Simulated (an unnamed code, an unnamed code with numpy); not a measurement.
# Strain and the band edges of Al2O3, part 2 of 2

Wanted: volume and shear deformation potentials of Al2O3, with elastic constants from the same runs. The cell was relaxed beforehand at this level; its volume lies 1.6 % under that of the starting entry.

unnamed code; DFT PBEsol, scalar-relativistic, plane waves, PAW; PAW set soft_1.

So far. Step 5 (Strained cell: uniform, -0.5 %): The pressure is 0.93 GPa.

## 8. Strained cell: along y, +0.5 % (continued)

From the run's Fermi level; bands 1 to 24 are filled. Levels at the listed points:

| k1 | k2 | k3 | band 22 (eV) | band 23 (eV) | band 24 (eV) | band 25 (eV) | band 26 (eV) | band 27 (eV) |
| --- | --- | --- | --- | --- | --- | --- | --- | --- |
| 0 | 0 | 0 | -2.246 | -1.754 | -1.696 | 1.696 | 3.365 | 4.613 |
| 0 | 0 | 0 | -2.246 | -1.754 | -1.696 | 1.696 | 3.365 | 4.613 |

The relaxation ends 0.2 meV an atom lower, with a largest force component of 4.5e-4 eV/Å.

## 9. Strained cell: along y, -0.5 %

The cell differs from the one that the last finished run ended in (b 9.713 → 9.616 Å).

The input, input.yaml:

```yaml
crystal:
  lattice:
    - [4.6659937952, 0.0, 0.0]
    - [0.0, 9.6160405577, 0.0]
    - [0.0, 0.0, 3.0030125363]
  atoms:
    - { symbol: Al, position: [0.4255566704, 0.3300809558, 0.5] }
    - { symbol: Al, position: [0.5744433296, 0.6699190442, 0.5] }
    - { symbol: Al, position: [-0.0744433296, 0.1699190442, 0.0] }
    - { symbol: Al, position: [1.0744433296, 0.8300809558, 0.0] }
    - { symbol: O, position: [0.7465715667, 0.2255973338, 0.5] }
    - { symbol: O, position: [0.0, 0.0, 0.0] }
    - { symbol: O, position: [0.7534284333, 0.7255973338, 0.0] }
    - { symbol: O, position: [0.2465715667, 0.2744026662, 0.0] }
    - { symbol: O, position: [0.2534284333, 0.7744026662, 0.5] }
    - { symbol: O, position: [0.5, 0.5, 0.5] }
kpoints:
  mp_grid: { grid: [4, 2, 6] }
hamiltonian:
  xc: pbesol
  pseudopotentials: { kind: paw, paw: { folder: soft_1 }, xc_functional: pbe }
scf:
  occupations: { method: gaussian, width: 0.01 }
  n_extra_bands: 10
output:
  forces: true
  stress: true
  eigenvalues: true
  eigenstates: { kpoints: [[0.0, 0.0, 0.0], [0.0, 0.0, 0.0]] }
  write_potential: true
  volumetric_format: npy
basis:
  ecutwfc: 600.0
relax:
  adjacent_minimum: "off"
  f_tol: 0.002
  max_steps: 30
```

Command:

```bash
$ dft run input.yaml --threads 4 --pin off --max-ram 10240MiB --backend cpu --events-out ev --progress --plain --runs-dir out
```

Elapsed: 20 s, on 4 threads of Arm Neoverse V1, shared host; peak memory 0.59 GiB; 73 s of CPU time.

From the run's Fermi level; bands 1 to 24 are filled. Levels at the listed points:

| k1 | k2 | k3 | band 22 (eV) | band 23 (eV) | band 24 (eV) | band 25 (eV) | band 26 (eV) | band 27 (eV) |
| --- | --- | --- | --- | --- | --- | --- | --- | --- |
| 0 | 0 | 0 | -2.243 | -1.765 | -1.703 | 1.703 | 3.375 | 4.575 |
| 0 | 0 | 0 | -2.243 | -1.765 | -1.703 | 1.703 | 3.375 | 4.575 |

The relaxation ends 0.3 meV an atom lower, with a largest force component of 0.0018 eV/Å.

## 10. Strained cell: along z, +0.5 %

A stretch along z gives the potentials and stresses for that axis.

The cell differs from the one that the last finished run ended in (b 9.616 → 9.664 Å, c 3.003 → 3.018 Å).

input.yaml: that of step 9 with these lines changed.

```diff
@@ -3,4 +3,4 @@
     - [4.6659937952, 0.0, 0.0]
-    - [0.0, 9.6160405577, 0.0]
-    - [0.0, 0.0, 3.0030125363]
+    - [0.0, 9.6643623695, 0.0]
+    - [0.0, 0.0, 3.018027599]
   atoms:
```

Elapsed: 18 s, on 4 threads; peak memory 0.6 GiB.

From the run's Fermi level; bands 1 to 24 are filled. Levels at the listed points:

| k1 | k2 | k3 | band 22 (eV) | band 23 (eV) | band 24 (eV) | band 25 (eV) | band 26 (eV) | band 27 (eV) |
| --- | --- | --- | --- | --- | --- | --- | --- | --- |
| 0 | 0 | 0 | -2.215 | -1.76 | -1.698 | 1.698 | 3.339 | 4.585 |
| 0 | 0 | 0 | -2.215 | -1.76 | -1.698 | 1.698 | 3.339 | 4.585 |

## 11. Strained cell: along z, -0.5 %

The cell differs from the one that the last finished run ended in (c 3.018 → 2.988 Å).

input.yaml: that of step 10 with these lines changed.

```diff
@@ -4,3 +4,3 @@
     - [0.0, 9.6643623695, 0.0]
-    - [0.0, 0.0, 3.018027599]
+    - [0.0, 0.0, 2.9879974736]
   atoms:
```

Run time: 17 s. Hardware: 4 threads; peak memory 0.59 GiB; 62 s of CPU time.

From the run's Fermi level; bands 1 to 24 are filled. Levels at the listed points:

| k1 | k2 | k3 | band 22 (eV) | band 23 (eV) | band 24 (eV) | band 25 (eV) | band 26 (eV) | band 27 (eV) |
| --- | --- | --- | --- | --- | --- | --- | --- | --- |
| 0 | 0 | 0 | -2.277 | -1.761 | -1.702 | 1.702 | 3.401 | 4.626 |
| 0 | 0 | 0 | -2.277 | -1.761 | -1.702 | 1.702 | 3.401 | 4.626 |

## 12. Deformation potentials

Levels of different cells share no zero. Differences between bands need none; single edges are taken against the potential at the nuclei.

This step: DFT PBEsol, scalar-relativistic, plane waves, PAW; PAW set soft_1 (unnamed code with numpy post-processing).

This step gave:

| Property | Result |
| --- | --- |
| modulus for uniform scaling (Voigt) | 74.9 GPa |
| conduction volume potential | -1.41 eV, from the electrostatic potential at the nuclei |
| valence volume potential | 0.2 eV, from the electrostatic potential at the nuclei |
| longitudinal constants | 68.3, 193.1, 227.1 GPa, along x, y and z of the run's Cartesian frame, ions relaxed |
| volume deformation potential of the gap | -1.61 eV, dE_gap/dlnV |

Central differences at +-0.005; hydro per unit volume strain; mean over a degenerate set; potential at the nuclei: smooth potential under a Gaussian of 0.2 Å, mean over atoms; neither reference gives absolute potentials; axial rows are left out, since a level close to the edge can cross it under strain. Deformation, by row:

| strain | band | point | kx (Å⁻¹) | ky (Å⁻¹) | kz (Å⁻¹) | dE/d(strain), from the electrostatic potential at the nuclei (eV) | the same from the deepest semicore band (eV) | lowest branch less the mean (eV) | highest branch less the mean (eV) |
| --- | --- | --- | --- | --- | --- | --- | --- | --- | --- |
| hydro | conduction | Γ | 0 | 0 | 0 | -1.41 | - | - | - |
| hydro | valence | Γ | 0 | 0 | 0 | 0.2 | - | - | - |

One per cent more volume, by uniform scaling, moves the gap of 3.40 eV by -16 meV.

## 13. What came out

| Item | Value |
| --- | --- |
| modulus for uniform scaling (Voigt) | 74.9 GPa |
| conduction volume potential | -1.41 eV, from the electrostatic potential at the nuclei |
| valence volume potential | 0.2 eV, from the electrostatic potential at the nuclei |
| longitudinal constants | 68.3, 193.1, 227.1 GPa, along x, y and z of the run's Cartesian frame, ions relaxed |
| volume deformation potential of the gap | -1.61 eV, dE_gap/dlnV |

The gap changes by -1.61 eV per unit of uniform volume strain; no pressure coefficient is given, since the simple scheme used here fails for monoclinic and triclinic cells, for very soft cells and where levels near the edge can cross. Uniform shrinking of the cell opens the gap. Differences between bands need no reference. Shifts of a single edge depend on the reference, and the one used here is not absolute. The PAW files were made for PBE, whichever functional acts on the valence electrons.

[Launcher and loader lines and one remark on files are left out of these logs.]

[Logs are printed without paths, hosts, clocks, repeated set-up lines and the standing remarks that a program may print on its own settings, such as how far it seeks lower states.]

[Hosts, paths, dates, database ids (printed as entryN), source tags and the programs' standing remarks are cut or masked in the printed files.]
